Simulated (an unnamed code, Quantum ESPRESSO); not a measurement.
# Li2O (Fm-3m): third-order response, part 2 of 3

Wanted: vibrational spectra of Li2O (Fm-3m) from linear and non-linear response.

Quantum ESPRESSO 8.0 development, patched; DFT LDA, scalar-relativistic, plane waves, PseudoDojo norm-conserving pseudopotentials.

So far. Step 2 (A probe with smearing): A gap of 3.7 eV opens on this mesh, so the crystal is taken as an insulator; the start stands at -15 GPa. Step 4 (Ground state): The cell stands at -0.033 GPa, close enough for phonons. The relaxed cell has a = 4.491 Å (conventional setting).

## Step 5: Zone-centre response

At q = 0 one unit cell holds all displacements; symmetry groups them into irreducible representations that are solved one by one. The response to a field gives ε∞ and the Born charges, which polar modes need. Third-order response adds the Raman tensors.

ph.in

```
phonons
 &inputph
    prefix='x',
    outdir='./tmp',
    fildyn='g.dyn',
    tr2_ph=1.0d-18,
    epsil=.true.,
    lraman=.true.,
    elop=.true.,
 /
0.000000000000 0.000000000000 0.000000000000
```

Launch:

```bash
$ OMP_NUM_THREADS=1 mpirun -n 16 ph.x -nk 16 -in ph.in > ph.out
```

The log of the run:

```text
[banners, grids, parts of the stress and lines that vanish by symmetry left out]
[banner, memory and clock lines left out]
Program PHONON v.8.0dev

[...]
(   1q-points):
[...]
Exchange-correlation= PW
                           (   1   4   0   0   0   0   0)
[...]
kinetic-energy cut-off    =      84.0000  Ry
     charge density cut-off    =     336.0000  Ry
     convergence threshold     =      1.0E-18
[...]
Exchange-correlation= PW
                           (   1   4   0   0   0   0   0)
[...]
q = (   0.0000000   0.0000000   0.0000000 )
     13 Sym.Ops. (with q -> -q+G )
     G cutoff =  306.5190  (  16049 G-vectors)     FFT grid: ( 36, 36, 36)
     number of k points=   189
[...]
Mode symmetry, D_3d (-3m)  point group:
[...]
Dielectric constant
[...]
End of electric fields calculation
          Dielectric constant in cartesian axis
          (       2.897773743       0.000000000       0.000000000 )
          (       0.000000000       2.897773741      -0.000000000 )
          (      -0.000000000      -0.000000000       2.897773741 )
          Effective charges (d Force / dE) in cartesian axis without acoustic sum rule applied (asr)
           atom    1  Li    Mean Z*:        0.88895
      Ex  (        0.88895        0.00000       -0.00000 )
      Ey  (       -0.00000        0.88895        0.00000 )
      Ez  (        0.00000        0.00000        0.88895 )
           atom    2  Li    Mean Z*:        0.88895
      Ex  (        0.88895        0.00000        0.00000 )
      Ey  (        0.00000        0.88895        0.00000 )
      Ez  (        0.00000        0.00000        0.88895 )
           atom    3  O     Mean Z*:       -1.77798
      Ex  (       -1.77798        0.00000       -0.00000 )
      Ey  (        0.00000       -1.77798        0.00000 )
      Ez  (        0.00000        0.00000       -1.77798 )
          Effective charges Sum: Mean:       -0.00008
[...]
Effective charges (d Force / dE) in cartesian axis with asr applied:
           atom    1  Li    Mean Z*:        0.88898
[...]
atom    2  Li    Mean Z*:        0.88898
[...]
atom    3  O     Mean Z*:       -1.77796
[...]
Dielectric constant from finite-differences
          (       2.897740288       0.000000000       0.000000000 )
          (       0.000000000       2.897740287      -0.000000000 )
          (       0.000000000      -0.000000000       2.897743454 )
[...]
(      -0.000000000       0.000000000       0.000000000 )
          (      -0.000000000       0.000000000      -0.000000000 )
          (      -0.000000000      -0.000000000       0.000000000 )
          (       0.000000000       0.000000000       0.000000000 )
          (      -0.000000000       0.000000000      -0.000000000 )
          (       0.000000000       0.000000000      -0.000000000 )
          (       0.000000000      -0.000000000      -0.000000000 )
          (      -0.000000000      -0.000000000      -0.000000000 )
[...]
(       0.000000000       0.000000000      -0.000000000 )
          (       0.000000000      -0.000000000      -0.000000000 )
          (       0.000000000      -0.000000000      -0.000000000 )
          (      -0.000000000      -0.000000000      -0.000000000 )
          (      -0.000000000      -0.000000000       0.000000000 )
[...]
Representation #   1 mode #   1
[...]
End of self-consistent calculation
     Convergence has been achieved
     Representation #   2 modes #   2   3
[...]
End of self-consistent calculation
     Convergence has been achieved
     Representation #   3 mode #   4
[...]
End of self-consistent calculation
     Convergence has been achieved
     Representation #   4 mode #   5
[...]
End of self-consistent calculation
     Convergence has been achieved
     Representation #   5 modes #   6   7
[...]
End of self-consistent calculation
     Convergence has been achieved
     Representation #   6 modes #   8   9
[...]
End of self-consistent calculation
     Convergence has been achieved
[...]
Dielectric constant in cartesian axis
          (       2.897773743       0.000000000       0.000000000 )
          (       0.000000000       2.897773741      -0.000000000 )
          (      -0.000000000      -0.000000000       2.897773741 )
          Effective charges (d Force / dE) in cartesian axis without acoustic sum rule applied (asr)
           atom    1  Li    Mean Z*:        0.88895
      Ex  (        0.88895        0.00000       -0.00000 )
      Ey  (       -0.00000        0.88895        0.00000 )
      Ez  (        0.00000        0.00000        0.88895 )
           atom    2  Li    Mean Z*:        0.88895
      Ex  (        0.88895        0.00000        0.00000 )
      Ey  (        0.00000        0.88895        0.00000 )
      Ez  (        0.00000        0.00000        0.88895 )
           atom    3  O     Mean Z*:       -1.77798
      Ex  (       -1.77798        0.00000       -0.00000 )
      Ey  (        0.00000       -1.77798        0.00000 )
      Ez  (        0.00000        0.00000       -1.77798 )
          Effective charges Sum: Mean:       -0.00008
[...]
Effective charges (d Force / dE) in cartesian axis with asr applied:
           atom    1  Li    Mean Z*:        0.88898
[...]
atom    2  Li    Mean Z*:        0.88898
[...]
atom    3  O     Mean Z*:       -1.77796
[...]
q = (    0.000000000   0.000000000   0.000000000 )
[...]
freq (    1) =       0.050056 [THz] =       1.669677 [cm-1]
     freq (    2) =       0.050056 [THz] =       1.669677 [cm-1]
     freq (    3) =       0.050202 [THz] =       1.674566 [cm-1]
     freq (    4) =      14.420606 [THz] =     481.019643 [cm-1]
     freq (    5) =      14.420606 [THz] =     481.019643 [cm-1]
     freq (    6) =      14.420607 [THz] =     481.019676 [cm-1]
     freq (    7) =      16.872182 [THz] =     562.795397 [cm-1]
     freq (    8) =      16.872232 [THz] =     562.797093 [cm-1]
     freq (    9) =      16.872232 [THz] =     562.797094 [cm-1]
[...]
Mode symmetry, D_3d (-3m)  point group:
     freq (   1-   1) =          1.7  [cm-1]   --> A_2u L_2'       I
     freq (   2-   3) =          1.7  [cm-1]   --> E_u  L_3'       I
     freq (   4-   4) =        481.0  [cm-1]   --> A_2u L_2'       I
     freq (   5-   6) =        481.0  [cm-1]   --> E_u  L_3'       I
     freq (   7-   7) =        562.8  [cm-1]   --> A_1g L_1        R
     freq (   8-   9) =        562.8  [cm-1]   --> E_g  L_3        R
```

Numbers from this step:

```yaml
miss_of_the_charge_sum_rule: 8.00e-5 e
largest_acoustic_frequency_at_the_zone_centre_before_the_sum_rule: 1.67 cm⁻¹
highest_optical_zone_centre_mode_no_lo_to_term: 562.8 cm⁻¹
lowest_optical_zone_centre_mode: 481.0 cm⁻¹
mean_high_frequency_dielectric_constant: 2.898
largest_born_charge_in_size_third_of_the_trace: 1.778 e
```

Born charge (rows field, columns displacement), before the sum rule (e), principal values of the symmetric part by kind of site:

```tsv
atom	atoms with these values	low	middle	high	mean
Li1	2	0.89	0.89	0.89	0.89
O3	1	-1.78	-1.78	-1.78	-1.78
```

In full for Li1:

```
0.89 0.00 0.00
0.00 0.89 0.00
0.00 0.00 0.89
```

High-frequency dielectric tensor:

```
2.90 0.00 0.00
0.00 2.90 0.00
0.00 0.00 2.90
```

The acoustic modes at Γ come out as far as 1.7 cm⁻¹ from zero, where they should vanish, a small numerical error; the Born charges miss their sum rule by 8.0e-5 e, which is good.

## Step 6: Zone-centre analysis

A rigid shift of the crystal must cost nothing, but grids and finite bases break this; the acoustic sum rule is imposed before the matrix is diagonalised again. With Born charges the intensities follow, and the static dielectric tensor.

dynmat.in

```
 &input
    fildyn='g.dyn',
    asr='simple',
    fileig='dynmat.eig',
    lperm=.true.,
 /
```

Launch:

```bash
$ dynmat.x -in dynmat.in > dynmat.out
```

The log of the run:

```text
[banner, memory and clock lines left out]
Program DYNMAT v.8.0dev

     Reading Dynamical Matrix from file g.dyn
     ...Force constants read
     ...epsilon and Z* read
     ...Raman cross sections read
     A direction for q was not specified:TO-LO splitting will be absent

     Polarizability (A^3 units)
     multiply by 0.612523 for Clausius-Mossotti correction (not under assume_isolated = 'mt')
         3.420108    0.000000   -0.000000
         0.000000    3.420108   -0.000000
         0.000000   -0.000000    3.420108

     IR activities are in (D/A)^2/amu units
     Raman activities are in A^4/amu units
     multiply Raman by 0.140764 for Clausius-Mossotti correction (not under assume_isolated = 'mt')

# mode   [cm-1]    [THz]      IR          Raman   depol.fact
    1     -0.00   -0.0000    0.0000         0.0000    0.7500
    2     -0.00   -0.0000    0.0000         0.0000    0.7400
    3      0.00    0.0000    0.0000         0.0000    0.6840
    4    481.02   14.4205    9.8128         0.0000    0.7500
    5    481.02   14.4205    9.8128         0.0000    0.7467
    6    481.02   14.4205    9.8128         0.0000    0.7483
    7    562.80   16.8722    0.0000         1.4953    0.7500
    8    562.80   16.8722    0.0000         1.4953    0.7500
    9    562.80   16.8722    0.0000         1.4953    0.7500

Electronic dielectric permittivity tensor (relative, adimensional)
         2.897774    0.000000   -0.000000
         0.000000    2.897774   -0.000000
         0.000000   -0.000000    2.897774

 ... with zone-center polar mode contributions
         6.891900    0.000000   -0.000000
         0.000000    6.891900   -0.000000
        -0.000000   -0.000000    6.891900

)
 **************************************************************************
```

Read from the output:

* mean static dielectric constant: 6.892

Unit eigenvectors of the mass-weighted matrix after the sum rule; no LO-TO term. Modes at Γ, with each element's share of the kinetic energy:

```tsv
mode	frequency (cm⁻¹)	Li %	O %
1	0.0	46	54
2	0.0	46	54
3	0.0	46	54
4	481.0	54	46
5	481.0	54	46
6	481.0	54	46
7	562.8	100	0
8	562.8	100	0
9	562.8	100	0
```

Displacements in mode 4 (481.0 cm⁻¹), the largest set to 1:
```
Li1  0.00  0.00 -1.00
Li2  0.00  0.00 -1.00
O3   0.00  0.00  0.87
```

Displacements in mode 7 (562.8 cm⁻¹), the largest set to 1:
```
Li1  0.00  0.00  1.00
Li2  0.00  0.00 -1.00
O3   0.00  0.00  0.00
```

Degenerate modes summed, no LO-TO term. Lines of the infrared spectrum (strongest = 100):

```tsv
position (cm⁻¹)	lines merged	IR intensity, relative
481	3	100
563	3	0.0
```

Degenerate modes summed. Raman lines, with heights relative to the strongest:

```tsv
position (cm⁻¹)	lines merged	Raman activity, relative
481	3	0.0
563	3	100
```

Static dielectric tensor (ions relaxed, fixed cell):

```
6.89 0.00 0.00
0.00 6.89 0.00
0.00 0.00 6.89
```

The rule moves no optical mode by more than 0.1 cm⁻¹.

## Step 7: Sum rules set otherwise: a sum rule for molecules or wires on a crystal

This rule also removes rotations, which suits wires and not a crystal; it is tried to see the harm.

dynmat.in

```
 &input
    fildyn='g.dyn',
    asr='one-dim',
    fileig='dynmat.eig',
    lperm=.true.,
 /
```

Launch:

```bash
$ dynmat.x -in dynmat.in > dynmat.out
```

The log of the run:

```text
[banner, memory and clock lines left out]
Program DYNMAT v.8.0dev

     Reading Dynamical Matrix from file g.dyn
     ...Force constants read
     ...epsilon and Z* read
     ...Raman cross sections read
asr rotation axis in 1D system=    3
     For the rotational sum rules    1 atoms are taken in another cell, next to their neighbours
     Acoustic Sum Rule: || Z*(ASR) - Z*(orig)|| =    7.702083E-05
     Acoustic Sum Rule: ||dyn(ASR) - dyn(orig)||=    1.744867E-01
     Message from routine dynmat:
     WARNING: the charges keep any dipole. Ignore the strengths of the modes set to zero; with q typed a rigid rotation may get a frequency
     A direction for q was not specified:TO-LO splitting will be absent

     Polarizability (A^3 units)
     multiply by 0.612523 for Clausius-Mossotti correction (not under assume_isolated = 'mt')
         3.420108    0.000000   -0.000000
         0.000000    3.420108   -0.000000
         0.000000   -0.000000    3.420108

     IR activities are in (D/A)^2/amu units
     Raman activities are in A^4/amu units
     multiply Raman by 0.140764 for Clausius-Mossotti correction (not under assume_isolated = 'mt')

# mode   [cm-1]    [THz]      IR          Raman   depol.fact
    1     -0.00   -0.0000    3.1743         0.9033    0.7500
    2     -0.00   -0.0000    0.0738         0.0210    0.7500
    3      0.00    0.0000    0.0265         0.0075    0.7500
    4      0.00    0.0000    0.1475         0.0420    0.7500
    5    481.02   14.4207    9.8128         0.0000    0.7495
    6    481.02   14.4207    9.8128         0.0000    0.7394
    7    506.57   15.1865    6.3908         0.5215    0.7500
    8    562.80   16.8722    0.0000         1.4953    0.7500
    9    562.80   16.8722    0.0000         1.4953    0.7500

Electronic dielectric permittivity tensor (relative, adimensional)
         2.897774    0.000000   -0.000000
         0.000000    2.897774   -0.000000
         0.000000   -0.000000    2.897774

 ... with zone-center polar mode contributions
         6.479668    0.713853   -0.000000
         0.713853    5.655382   -0.000000
        -0.000000   -0.000000    6.891811
```

The run ended normally, but on settings that are not sound.

The fault: a sum rule for molecules or wires on a crystal; 1 optical mode is projected out to zero frequency, as if it were a rotation, and the static dielectric tensor is spoilt.

For a crystal the rule has to be 'simple' or 'crystal'.

Zone-centre frequencies as printed; negative means imaginary. Modes:

```tsv
mode	frequency (cm⁻¹)
1	0
2	0
3	0
4	0
5	481
6	481
7	506.6
8	562.8
9	562.8
```

## Step 8: Sum rules set otherwise (asr no)

Without the rule the raw error of the acoustic modes shows.

dynmat.in

```
 &input
    fildyn='g.dyn',
    asr='no',
    fileig='dynmat.eig',
    lperm=.true.,
 /
```

Launch:

```bash
$ dynmat.x -in dynmat.in > dynmat.out
```

The log of the run:

```text
[banner, memory and clock lines left out]
Program DYNMAT v.8.0dev

     Reading Dynamical Matrix from file g.dyn
     ...Force constants read
     ...epsilon and Z* read
     ...Raman cross sections read
     A direction for q was not specified:TO-LO splitting will be absent

     Polarizability (A^3 units)
     multiply by 0.612523 for Clausius-Mossotti correction (not under assume_isolated = 'mt')
         3.420108    0.000000   -0.000000
         0.000000    3.420108   -0.000000
         0.000000   -0.000000    3.420108

     IR activities are in (D/A)^2/amu units
     Raman activities are in A^4/amu units
     multiply Raman by 0.140764 for Clausius-Mossotti correction (not under assume_isolated = 'mt')

# mode   [cm-1]    [THz]      IR          Raman   depol.fact
    1      1.67    0.0500    0.0000         0.0000    0.7479
    2      1.67    0.0500    0.0000         0.0000    0.7241
    3      1.67    0.0501    0.0000         0.0000    0.7500
    4    481.02   14.4206    9.8127         0.0000    0.7469
    5    481.02   14.4206    9.8127         0.0000    0.7478
    6    481.02   14.4206    9.8127         0.0000    0.7500
    7    562.80   16.8722    0.0000         1.4953    0.7500
    8    562.80   16.8722    0.0000         1.4953    0.7500
    9    562.80   16.8722    0.0000         1.4953    0.7500

Electronic dielectric permittivity tensor (relative, adimensional)
         2.897774    0.000000   -0.000000
         0.000000    2.897774   -0.000000
         0.000000   -0.000000    2.897774

 ... with zone-center polar mode contributions
         6.891788    0.000000   -0.000000
         0.000000    6.891788   -0.000000
        -0.000000   -0.000000    6.891788

)
 **************************************************************************
```

Zone-centre frequencies as printed; negative means imaginary. Modes:

```tsv
mode	frequency (cm⁻¹)
1	1.67
2	1.67
3	1.67
4	481
5	481
6	481
7	562.8
8	562.8
9	562.8
```

Against the first rule no mode moves by more than 1.7 cm⁻¹.

## Step 9: The LO-TO splitting (1 0 0)

A longitudinal polar mode sets up a macroscopic field that stiffens it; the term hangs on the direction from which q goes to zero.

dynmat.in

```
 &input
    fildyn='g.dyn',
    asr='simple',
    fileig='dynmat.eig',
    q(1)=1.0,
    q(2)=0.0,
    q(3)=0.0,
 /
```

Launch:

```bash
$ dynmat.x -in dynmat.in > dynmat.out
```

The log of the run:

```text
[banner, memory and clock lines left out]
Program DYNMAT v.8.0dev

     Reading Dynamical Matrix from file g.dyn
     ...Force constants read
     ...epsilon and Z* read
     ...Raman cross sections read

     Polarizability (A^3 units)
     multiply by 0.612523 for Clausius-Mossotti correction (not under assume_isolated = 'mt')
         3.420108    0.000000   -0.000000
         0.000000    3.420108   -0.000000
         0.000000   -0.000000    3.420108

     IR activities are in (D/A)^2/amu units
     Raman activities are in A^4/amu units
     multiply Raman by 0.140764 for Clausius-Mossotti correction (not under assume_isolated = 'mt')

# mode   [cm-1]    [THz]      IR          Raman   depol.fact
    1     -0.00   -0.0000    0.0000         0.0000    0.6836
    2     -0.00   -0.0000    0.0000         0.0000    0.7500
    3     -0.00   -0.0000    0.0000         0.0000    0.7223
    4    481.02   14.4205    9.8128         0.0000    0.7500
    5    481.02   14.4205    9.8128         0.0000    0.7466
    6    562.80   16.8722    0.0000         1.4953    0.7500
    7    562.80   16.8722    0.0000         1.4953    0.7500
    8    562.80   16.8722    0.0000         1.4953    0.7500
    9    741.82   22.2392    9.8128         0.0000    0.7477

[end of the log left out, with the tail of the file of modes that dynmat.x writes under the same name]
```

Numbers from this step:

```yaml
highest_mode_moved_by_the_lo_to_term: 741.8 cm⁻¹
```

Zone-centre frequencies as printed; negative means imaginary. Modes:

```tsv
mode	frequency (cm⁻¹)
1	0
2	0
3	0
4	481
5	481
6	562.8
7	562.8
8	562.8
9	741.8
```

The field moves one mode, from 481 to 742 cm⁻¹; the others stay.

## Step 10: Modes along a direction of q (0 0 1)

dynmat.in

```
 &input
    fildyn='g.dyn',
    asr='simple',
    fileig='dynmat.eig',
    q(1)=0.0,
    q(2)=0.0,
    q(3)=1.0,
 /
```

Launch:

```bash
$ dynmat.x -in dynmat.in > dynmat.out
```

The log of the run:

```text
[banner, memory and clock lines left out]
Program DYNMAT v.8.0dev

     Reading Dynamical Matrix from file g.dyn
     ...Force constants read
     ...epsilon and Z* read
     ...Raman cross sections read

     Polarizability (A^3 units)
     multiply by 0.612523 for Clausius-Mossotti correction (not under assume_isolated = 'mt')
         3.420108    0.000000   -0.000000
         0.000000    3.420108   -0.000000
         0.000000   -0.000000    3.420108

     IR activities are in (D/A)^2/amu units
     Raman activities are in A^4/amu units
     multiply Raman by 0.140764 for Clausius-Mossotti correction (not under assume_isolated = 'mt')

# mode   [cm-1]    [THz]      IR          Raman   depol.fact
    1     -0.00   -0.0000    0.0000         0.0000    0.6854
    2     -0.00   -0.0000    0.0000         0.0000    0.7500
    3      0.00    0.0000    0.0000         0.0000    0.7258
    4    481.02   14.4205    9.8128         0.0000    0.7399
    5    481.02   14.4205    9.8128         0.0000    0.6756
    6    562.80   16.8722    0.0000         1.4953    0.7500
    7    562.80   16.8722    0.0000         1.4953    0.7500
    8    562.80   16.8722    0.0000         1.4953    0.7500
    9    741.82   22.2392    9.8128         0.0000    0.7500

[end of the log left out, with the tail of the file of modes that dynmat.x writes under the same name]
```

Zone-centre frequencies as printed; negative means imaginary. Modes:

```tsv
mode	frequency (cm⁻¹)
1	0
2	0
3	0
4	481
5	481
6	562.8
7	562.8
8	562.8
9	741.8
```

The field moves one mode, from 481 to 742 cm⁻¹; the others stay.

[end of part 2 of 3]

[Host names and launcher messages were left out of these logs when they were recorded.]

[Logs are printed without paths, hosts, clocks, repeated set-up lines and the standing remarks that a program may print on its own settings, such as how far it seeks lower states.]

[Hosts, paths, dates, database ids (printed as entryN), source tags and the programs' standing remarks are cut or masked in the printed files.]
